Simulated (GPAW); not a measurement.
# Ag3SI (Pm-3m): the I K absorption edge

What does one-electron theory with a core hole give for the I K edge of Ag3SI (Pm-3m)?

Program: GPAW 26.7.0. Level of theory: X-ray absorption from dipole matrix elements to empty bands, plane-wave PAW LDA. Results are calculated unless marked as measured.

**1. The structure**

Symmetry: Pm-3m, No. 221, cubic system. Conventional cell: a = 4.890 Å, b = 4.890 Å, c = 4.890 Å, α = 90.00°, β = 90.00°, γ = 90.00°. I has 12 Ag at 3.46 Å nearest. Ag has 2 S at 2.44 Å and 4 I at 3.46 Å and 8 Ag at 3.46 Å nearest. Nearest to S lie 6 Ag at 2.44 Å. Farther neighbours and most contacts between anions are not listed.

As a file:

```cif
data_structure
_symmetry_space_group_name_H-M 'P 1'
_symmetry_Int_Tables_number 1
_cell_length_a 4.8900
_cell_length_b 4.8900
_cell_length_c 4.8900
_cell_angle_alpha 90.000
_cell_angle_beta 90.000
_cell_angle_gamma 90.000
_cell_volume 116.93
loop_
_atom_site_label
_atom_site_type_symbol
_atom_site_fract_x
_atom_site_fract_y
_atom_site_fract_z
_atom_site_occupancy
I1 I 0.00000 0.00000 0.00000 1
Ag2 Ag 0.50000 0.00000 0.50000 1
Ag3 Ag 0.00000 0.50000 0.50000 1
Ag4 Ag 0.50000 0.50000 0.00000 1
S5 S 0.50000 0.50000 0.50000 1
```

**2. Ground state of the crystal**

The ground state comes first: it tells whether the system has a gap, which decides how the excited electron is treated.

File scf.py:

```python
import numpy as np
from ase import Atoms
from ase.parallel import parprint, paropen
from gpaw import GPAW, PW, FermiDirac, Mixer, MixerDif, setup_paths
from gpaw.test import gen
setup_paths.insert(0, '.')
gen('I', name='nch1s', xcname='LDA', corehole=(1, 0, 0), write_xml=True)
from gpaw.mpi import world
world.barrier()

atoms = Atoms('IAg3S',
    cell=[[4.89, 0, 0],
     [0, 4.89, 0],
     [0, 0, 4.89]],
    scaled_positions=[[0, 0, 0],
     [0.5, 0, 0.5],
     [0, 0.5, 0.5],
     [0.5, 0.5, 0],
     [0.5, 0.5, 0.5]],
    pbc=True)
atoms.calc = calc = GPAW(legacy_gpaw=True, mode=PW(430), xc='LDA', setups={0: 'nch1s'},
    kpts={'size': (5, 5, 5), 'gamma': True}, occupations=FermiDirac(0.05),
    charge=0, mixer=Mixer(0.1, 5, 50), maxiter=150,
    convergence={'density': 0.0001}, txt='scf.txt')
energy = atoms.get_potential_energy() + calc.get_reference_energy()
ef = calc.get_fermi_level()
out = dict(energy=energy, fermi=ef, forces=atoms.get_forces().tolist())
parprint(f'all-electron energy {energy:.4f} eV, Fermi level {ef:.4f} eV')
ev = np.array([[calc.get_eigenvalues(k, s) for k in range(len(calc.get_ibz_k_points()))] for s in range(calc.get_number_of_spins())])
out['homo'], out['lumo'], out['counts'] = ev[ev < ef].max(), ev[ev > ef].min(), sorted(set((ev < ef).sum((0, 2)).tolist()))
out['filled'] = (ev[:, 0] < ef).sum(1).tolist()
import json
with paropen('out.json', 'w') as f:
    json.dump(out, f)
```

Started as:

```console
$ OMP_NUM_THREADS=1 mpirun -n 4 gpaw python scf.py
```

Numbers of over 12 decimals in the logs are rounded to 6 here.

The program printed:

```text
Input parameters:
  convergence: {density: 0.0001}
  kpts: {gamma: True,
         size: (5, 5, 5)}
  maxiter: 150
  mixer: {backend: pulay,
          beta: 0.1,
          method: separate,
          nmaxold: 5,
          weight: 50}
  mode: {ecut: 430.0,
         name: pw}
  occupations: {fixmagmom: False,
                name: fermi-dirac,
                width: 0.05}
  setups: {0: nch1s}

Initialize ...

[... PAW data sets ...]

Reference energy: -637601.665929  # eV

Spin-paired calculation

[... convergence settings ...]
Symmetries present (total): 48
  [... symmetry matrices ...]

125 k-points: 5 x 5 x 5 Monkhorst-Pack grid
10 k-points in the irreducible part of the Brillouin zone
       k-points in crystal coordinates                weights
   0:     0.00000000    0.00000000    0.00000000          1/125
   1:     0.20000000    0.00000000    0.00000000          6/125
   2:     0.20000000    0.20000000    0.00000000         12/125
   3:     0.20000000    0.20000000    0.20000000          8/125
   4:     0.40000000    0.00000000    0.00000000          6/125
   5:     0.40000000    0.20000000    0.00000000         24/125
   6:     0.40000000    0.20000000    0.20000000         24/125
   7:     0.40000000    0.40000000    0.00000000         12/125
   8:     0.40000000    0.40000000    0.20000000         24/125
   9:     0.40000000    0.40000000    0.40000000          8/125

Wave functions: Plane wave expansion
  Cutoff energy: 430.000 eV
  Number of coefficients (min, max): 2349, 2393
  Pulay-stress correction: 0.000000 eV/Ang^3 (de/decut=0.000000)
  Using FFTW library
  Wavefunction extrapolation:
    Improved wavefunction reuse through dual PAW basis

Occupation numbers: Fermi-Dirac:
  width: 0.0500  # eV

Eigensolver
   Davidson(niter=2)

Densities:
  Coarse grid: 24*24*24 grid
  Fine grid: 48*48*48 grid
  Total Charge: 0.000000

Density mixing:
  Method: separate
  Backend: pulay
  Linear mixing parameter: 0.1
  old densities: 5
  Width of damping distribution: 1.1
  Damping of long wavelength oscillations: 50

[... Hamiltonian set-up ...]
Number of atoms: 5
Number of atomic orbitals: 44
Number of bands in calculation: 43
Number of valence electrons: 64
Bands to converge: occupied

... initialized

Initializing position-dependent things.

Density initialized from atomic densities
Creating initial wave functions:
  43 bands from LCAO basis set

Positions:
   0 I      0.000000    0.000000    0.000000    ( 0.0000,  0.0000,  0.0000)
   1 Ag     2.445000    0.000000    2.445000    ( 0.0000,  0.0000,  0.0000)
   2 Ag     0.000000    2.445000    2.445000    ( 0.0000,  0.0000,  0.0000)
   3 Ag     2.445000    2.445000    0.000000    ( 0.0000,  0.0000,  0.0000)
   4 S      2.445000    2.445000    2.445000    ( 0.0000,  0.0000,  0.0000)

Unit cell:
           periodic     x           y           z      points  spacing
  1. axis:    yes    4.890000    0.000000    0.000000    24     0.2037
  2. axis:    yes    0.000000    4.890000    0.000000    24     0.2037
  3. axis:    yes    0.000000    0.000000    4.890000    24     0.2037

  Lengths:   4.890000   4.890000   4.890000
  Angles:   90.000000  90.000000  90.000000

Effective grid spacing dv^(1/3) = 0.2038

iter:   1   -18.710350
iter:   2   -18.417960   -1.85  -1.62
iter:   3   -18.064579   -2.03  -1.71
iter:   4   -18.077660   -3.61  -1.93
iter:   5   -18.043109   -3.40  -1.95
iter:   6   -18.041117   -4.57  -2.76
iter:   7   -18.036208c  -3.96  -2.80
iter:   8   -18.036120c  -5.65  -3.15
iter:   9   -18.036101c  -6.09  -3.57
iter:  10   -18.036092c  -6.94  -3.82
iter:  11   -18.036093c  -6.90  -3.96
iter:  12   -18.036092c  -7.45c -4.58c

Converged after 12 iterations.

Dipole moment: (-0.000000, -0.000000, -0.000000) |e|*Ang

Energy contributions relative to reference atoms: (reference = -637601.665929)

Kinetic:        +11.794295
Potential:      -12.971811
External:        +0.000000
XC:             -17.071558
Entropy (-ST):   -0.000035
Local:           +0.213000
SIC:             +0.000000
--------------------------
Free energy:    -18.036110
Extrapolated:   -18.036092

Showing only first 2 kpts
 Kpt  Band  Eigenvalues  Occupancy
  0    30      3.34568    2.00000
  0    31      3.34568    2.00000
  0    32      5.62275    0.00515
  0    33      6.89296    0.00000

  1    30      3.52918    2.00000
  1    31      3.52918    2.00000
  1    32      6.57081    0.00000
  1    33      7.02415    0.00000

Fermi level: 5.32480

Gap: 0.733 eV
Transition (v -> c):
  (s=0, k=7, n=31, [0.40, 0.40, 0.00]) -> (s=0, k=0, n=32, [0.00, 0.00, 0.00])
Direct/indirect transitions are different
Direct gap: 1.227 eV
Transition at: (s=0, k=7, n=31, [0.40, 0.40, 0.00])

Forces in eV/Ang:
  0 I     0.00000    0.00000    0.00000
  1 Ag    0.00000    0.00000    0.00000
  2 Ag    0.00000    0.00000    0.00000
  3 Ag    0.00000    0.00000    0.00000
  4 S     0.00000   -0.00000    0.00000
Scalar-relativistic atomic LDA calculation for I (Iodine, Z=53)
Core hole in 1s state (1s occupation: 2.0)
750 radial gridpoints.
|------------------------------------------------|
|------------------------------------------------|
[... the atom generator's iteration count ...]

Energy contributions:
-------------------------
Kinetic:    +7449.955612
XC:          -175.139014
Potential: -14381.528657
-------------------------
Total:      -7106.712060

state      eigenvalue         ekin         rmax
-----------------------------------------------
1s^2.0 : -1209.139615  1543.035640        0.018
2s^2.0 :  -186.928855   323.216333        0.099
2p^6.0 :  -168.047964   304.619507        0.079
3s^2.0 :   -37.712101    93.981618        0.286
3p^6.0 :   -31.567703    87.105136        0.280
3d^10.0:   -22.279455    79.604171        0.232
4s^2.0 :    -6.613382    26.829787        0.681
4p^6.0 :    -4.680349    23.091242        0.715
4d^10.0:    -1.849952    16.785462        0.778
5s^2.0 :    -0.647743     4.526909        1.696
5p^5.0 :    -0.266097     2.796681        2.019
-----------------------------------------------
(units: Bohr and Hartree)

Generating PAW setup
Kinetic energy of the core from tauc = 7665.929858056256
Cutoffs:
rc(s)=2.200
rc(p)=2.200
rc(d)=2.200
rc(vbar)=1.980
rc(comp)=2.200
rc(nct)=2.200

Kinetic energy of the core states: 7426.918390
Charge: 0.0
Core electrons: 46.0
Valence electrons: 7.0
Pseudo-core charge: 1.967241
Shape function alpha=2.066
Pseudo-electron charge 9.858615
state    eigenvalue         norm
--------------------------------
5s(2) :    -0.647743     1.314114
*s    :     0.352257
5p(5) :    -0.266097     1.052629
*p    :     0.733903
*d    :     0.000000
--------------------------------

Diagonalizing with gridspacing h=0.050

state   all-electron     PAW
-------------------------------
5s:      -0.647743    -0.648146
5p:      -0.266097    -0.266411
*d:                    0.036048
*f:                    0.073074
-------------------------------
all-electron energy -637619.7020 eV, Fermi level 5.3248 eV
```

It took 7 s on 4 MPI ranks of Arm Neoverse V2, shared host; peak memory 0.18 GiB; 28 s of CPU time.

The mesh shows a gap of 0.73 eV, so the hole is first treated in a charged cell, without the excited electron.

**3. Spectrum without a core hole, I atom 1**

This cheap baseline ignores the attraction of the hole: it shows the absorber's empty states as they are in the ground state. The data set with a hole of occupation 0 only carries the core orbital.

The absorber has 12 Ag at 3.46 Å (cuboctahedral, site symmetry m-3m).

File xas.py:

```python
import numpy as np
from ase import Atoms
from ase.parallel import parprint, paropen
from gpaw import GPAW, PW, FermiDirac, Mixer, MixerDif, setup_paths
from gpaw.test import gen
setup_paths.insert(0, '.')
gen('I', name='nch1s', xcname='LDA', corehole=(1, 0, 0), write_xml=True)
from gpaw.mpi import world
world.barrier()

atoms = Atoms('IAg3S',
    cell=[[4.89, 0, 0],
     [0, 4.89, 0],
     [0, 0, 4.89]],
    scaled_positions=[[0, 0, 0],
     [0.5, 0, 0.5],
     [0, 0.5, 0.5],
     [0.5, 0.5, 0],
     [0.5, 0.5, 0.5]],
    pbc=True)
atoms.calc = calc = GPAW(legacy_gpaw=True, mode=PW(430), xc='LDA', setups={0: 'nch1s'},
    kpts={'size': (5, 5, 5), 'gamma': True}, occupations=FermiDirac(0.02),
    charge=0, mixer=Mixer(0.1, 5, 50), maxiter=150,
    convergence={'density': 0.0001}, txt='scf.txt')
energy = atoms.get_potential_energy() + calc.get_reference_energy()
ef = calc.get_fermi_level()
out = dict(energy=energy, fermi=ef, forces=atoms.get_forces().tolist())
parprint(f'all-electron energy {energy:.4f} eV, Fermi level {ef:.4f} eV')
ev = np.array([[calc.get_eigenvalues(k, s) for k in range(len(calc.get_ibz_k_points()))] for s in range(calc.get_number_of_spins())])
out['homo'], out['lumo'], out['counts'] = ev[ev < ef].max(), ev[ev > ef].min(), sorted(set((ev < ef).sum((0, 2)).tolist()))
out['filled'] = (ev[:, 0] < ef).sum(1).tolist()

from ase.units import Ha
from gpaw.xas import dipole_matrix_elements
nb = int(calc.get_number_of_electrons() / 2) + 73
top, nb = nb, nb + 8 + nb // 12
nscf = calc.fixed_density(kpts={'size': (4, 4, 4), 'gamma': True}, nbands=nb,
    convergence={'bands': top, 'eigenstates': 1e-5}, maxiter=60, txt='nscf.txt')
cell = atoms.cell.array
ops = [cell.T @ U.T @ np.linalg.inv(cell.T) for U in nscf.wfs.kd.symmetry.op_scc]
filled = [32]  # bands filled in the ground state, by spin
E = np.arange(-25, 34, 0.1)
fwhm = np.interp(E, [4, 25], [10.6, 10.6])
Y, X, zero, highest = 0, 0, 1e9, 1e9
for spin in range(nscf.get_number_of_spins()):
    wfs = nscf.wfs
    A = dipole_matrix_elements(wfs.setups[0])
    eps = np.zeros((wfs.kd.nibzkpts, nb))
    d = np.zeros((3, A.shape[1], wfs.kd.nibzkpts, nb), complex)
    for kpt in wfs.kpt_u:
        if kpt.s == spin and 0 in kpt.P_ani:
            eps[kpt.k] = kpt.eps_n * Ha
            d[:, :, kpt.k] = (kpt.weight * wfs.nspins / 2) ** 0.5 * np.inner(A, kpt.P_ani[0])
    world.sum(eps)
    world.sum(d)
    T = np.einsum('amkn,bmkn->abkn', d, d.conj()).real
    T = sum(np.einsum('ai,ijkn,bj->abkn', R, T, R) for R in ops) / len(ops)
    empty = np.ones_like(eps, bool) & (np.arange(nb) >= filled[spin])
    zero, highest = min(zero, eps[empty].min()), min(highest, eps[:, top - 1].min())
    lines = [(eps, T, empty)] if spin == 0 else lines + [(eps, T, empty)]
for eps, T, empty in lines:
    f = np.einsum('aakn->akn', T).reshape(3, -1)
    x = eps.ravel() - zero
    w = np.interp(x, E, fwhm) / 2.35482
    g = np.exp(-0.5 * ((E[:, None] - x) / w) ** 2) / (w * (2 * np.pi) ** 0.5)
    Y = Y + (f * empty.ravel()) @ g.T
    X = X + (f * ~empty.ravel()) @ g.T
out.update(E=E.round(2).tolist(), xas=Y.tolist(), xes=X.tolist(), zero=zero, valid=highest - zero, nk=len(eps), nb=nb)
for i in range(0, len(E), 10):
    parprint(f'{E[i]:7.2f}', *(f'{v:10.3e}' for v in Y[:, i]))
import json
with paropen('out.json', 'w') as f:
    json.dump(out, f)
```

Started as:

```console
$ OMP_NUM_THREADS=1 mpirun -n 4 gpaw python xas.py
```

The program printed:

```text
Input parameters:
  convergence: {density: 0.0001}
  kpts: {gamma: True,
         size: (5, 5, 5)}
  maxiter: 150
  mixer: {backend: pulay,
          beta: 0.1,
          method: separate,
          nmaxold: 5,
          weight: 50}
  mode: {ecut: 430.0,
         name: pw}
  occupations: {fixmagmom: False,
                name: fermi-dirac,
                width: 0.02}
  setups: {0: nch1s}

Initialize ...

[...]
*p    :     0.733903
*d    :     0.000000
--------------------------------

Diagonalizing with gridspacing h=0.050

state   all-electron     PAW
-------------------------------
5s:      -0.647743    -0.648146
5p:      -0.266097    -0.266411
*d:                    0.036048
*f:                    0.073074
-------------------------------
all-electron energy -637619.7020 eV, Fermi level 5.2813 eV
[...]
32.00  1.097e-08  1.097e-08  1.097e-08
  33.00  1.092e-08  1.092e-08  1.092e-08
[key lines of the parts left out:]
Converged after 12 iterations.
Dipole moment: (-0.000000, -0.000000, -0.000000) |e|*Ang
Free energy:    -18.036105
Fermi level: 5.28129
```

Elapsed: 18 s, on 4 MPI ranks; peak memory 0.22 GiB.

The I K spectrum, I atom 1, no core hole (energy from the lowest empty level; intensity scaled to a mean of 1 over the first 20 eV):

```
E (eV)  intensity
  -2.0       0.36
  -1.5       0.42
  -1.0       0.47
  -0.5       0.53
   0.0       0.59
   0.5       0.65
   1.0       0.70
   1.5       0.76
   2.0       0.81
   2.5       0.86
   3.0       0.90
   3.5       0.94
   4.0       0.97
   4.5       0.99
   5.0       1.01
   5.5       1.02
   6.0       1.02
   6.5       1.02
   7.0       1.02
   7.5       1.01
   8.0       1.00
   8.5       0.99
   9.0       0.98
   9.5       0.97
  10.0       0.97
  10.5       0.96
  11.0       0.96
  11.5       0.96
  12.0       0.97
  12.5       0.98
  13.0       0.99
  13.5       1.01
  14.0       1.03
  14.5       1.05
  15.0       1.07
  15.5       1.09
  16.0       1.11
  16.5       1.13
  17.0       1.15
  17.5       1.17
  18.0       1.19
  18.5       1.20
  19.0       1.22
  19.5       1.23
  20.0       1.23
  20.5       1.24
  21.0       1.24
  21.5       1.24
  22.0       1.24
  22.5       1.23
  23.0       1.22
  23.5       1.21
  24.0       1.20
  24.5       1.19
  25.0       1.17
  25.5       1.16
  26.0       1.14
  26.5       1.13
  27.0       1.11
  27.5       1.10
  28.0       1.08
  28.5       1.07
  29.0       1.06
  29.5       1.05
  30.0       1.04
  30.5       1.03
  31.0       1.03
  31.5       1.02
  32.0       1.02
```

Main maxima below 26 eV (height): 6.2 eV (1.02) and 21.0 eV (1.24). A K edge sees empty p states on the absorber.

The same matrix elements for filled bands give the I K emission of I atom 1 (ground-state approximation; energy from the lowest empty level, largest value 1):

```
E (eV)  emission
-24.00      0.00
-23.25      0.00
-22.50      0.00
-21.75      0.00
-21.00      0.00
-20.25      0.00
-19.50      0.00
-18.75      0.00
-18.00      0.00
-17.25      0.01
-16.50      0.01
-15.75      0.02
-15.00      0.03
-14.25      0.05
-13.50      0.07
-12.75      0.10
-12.00      0.14
-11.25      0.18
-10.50      0.24
 -9.75      0.31
 -9.00      0.39
 -8.25      0.48
 -7.50      0.58
 -6.75      0.67
 -6.00      0.76
 -5.25      0.85
 -4.50      0.92
 -3.75      0.97
 -3.00      1.00
 -2.25      1.00
 -1.50      0.98
 -0.75      0.93
  0.00      0.87
  0.75      0.78
  1.50      0.69
  2.25      0.60
  3.00      0.50
```

Emission maxima: -2.6 eV (1.00).

**4. Reference energy of the supercell**

The photon energy needs a difference of total energies, so the cell and mesh of the coming hole run are first run without a hole.

Edit scf.py of step 2 so:

```diff
@@ -10,14 +10,19 @@
 
-atoms = Atoms('IAg3S',
-    cell=[[4.89, 0, 0],
-     [0, 4.89, 0],
-     [0, 0, 4.89]],
+atoms = Atoms('I2Ag6S2',
+    cell=[[4.89, 0, 4.89],
+     [0, 4.89, 4.89],
+     [-4.89, 0, 4.89]],
     scaled_positions=[[0, 0, 0],
      [0.5, 0, 0.5],
+     [0.5, 0, 0],
+     [0, 0, 0.5],
+     [0, 0.5, 0],
+     [0.5, 0.5, 0.5],
      [0, 0.5, 0.5],
      [0.5, 0.5, 0],
-     [0.5, 0.5, 0.5]],
+     [0.25, 0.5, 0.75],
+     [0.75, 0.5, 0.25]],
     pbc=True)
 atoms.calc = calc = GPAW(legacy_gpaw=True, mode=PW(430), xc='LDA', setups={0: 'nch1s'},
-    kpts={'size': (5, 5, 5), 'gamma': True}, occupations=FermiDirac(0.05),
+    kpts={'size': (4, 4, 4), 'gamma': True}, occupations=FermiDirac(0.02),
     charge=0, mixer=Mixer(0.1, 5, 50), maxiter=150,
```

Started as:

```console
$ OMP_NUM_THREADS=1 mpirun -n 4 gpaw python scf.py
```

The program printed:

```text
Input parameters:
  convergence: {density: 0.0001}
  kpts: {gamma: True,
         size: (4, 4, 4)}
  maxiter: 150
  mixer: {backend: pulay,
          beta: 0.1,
          method: separate,
          nmaxold: 5,
          weight: 50}
  mode: {ecut: 430.0,
         name: pw}
  occupations: {fixmagmom: False,
                name: fermi-dirac,
                width: 0.02}
  setups: {0: nch1s}

Initialize ...

[...]
5s(2) :    -0.647743     1.314114
*s    :     0.352257
5p(5) :    -0.266097     1.052629
*p    :     0.733903
*d    :     0.000000
--------------------------------

Diagonalizing with gridspacing h=0.050

state   all-electron     PAW
-------------------------------
5s:      -0.647743    -0.648146
5p:      -0.266097    -0.266411
*d:                    0.036048
*f:                    0.073074
-------------------------------
all-electron energy -1275239.3986 eV, Fermi level 5.3388 eV
[key lines of the parts left out:]
Converged after 12 iterations.
Dipole moment: (-0.000000, -0.000000, -0.000000) |e|*Ang
Free energy:    -36.066725
Fermi level: 5.33882
```

Wall time 21 s (4 MPI ranks); peak memory 0.29 GiB.

Reference energy: -1275239.399 eV with the cores included.

(Continued in part 2 of 2.)

[Banner, clock and machine lines of the logs are left out without a mark of their own.]

[Logs are printed without paths, hosts, clocks, repeated set-up lines and the standing remarks that a program may print on its own settings, such as how far it seeks lower states.]

[Hosts, paths, dates, database ids (printed as entryN), source tags and the programs' standing remarks are cut or masked in the printed files.]

[Lists of maxima count a maximum above −3 eV only where it reaches 4 % of the highest in the window and stands out from its surroundings by 2 % of it (1.5 % where it reaches 55 %); shoulders and weaker maxima are passed over, and of the rest the first, up to two pre-edge ones and the few strongest are named.]
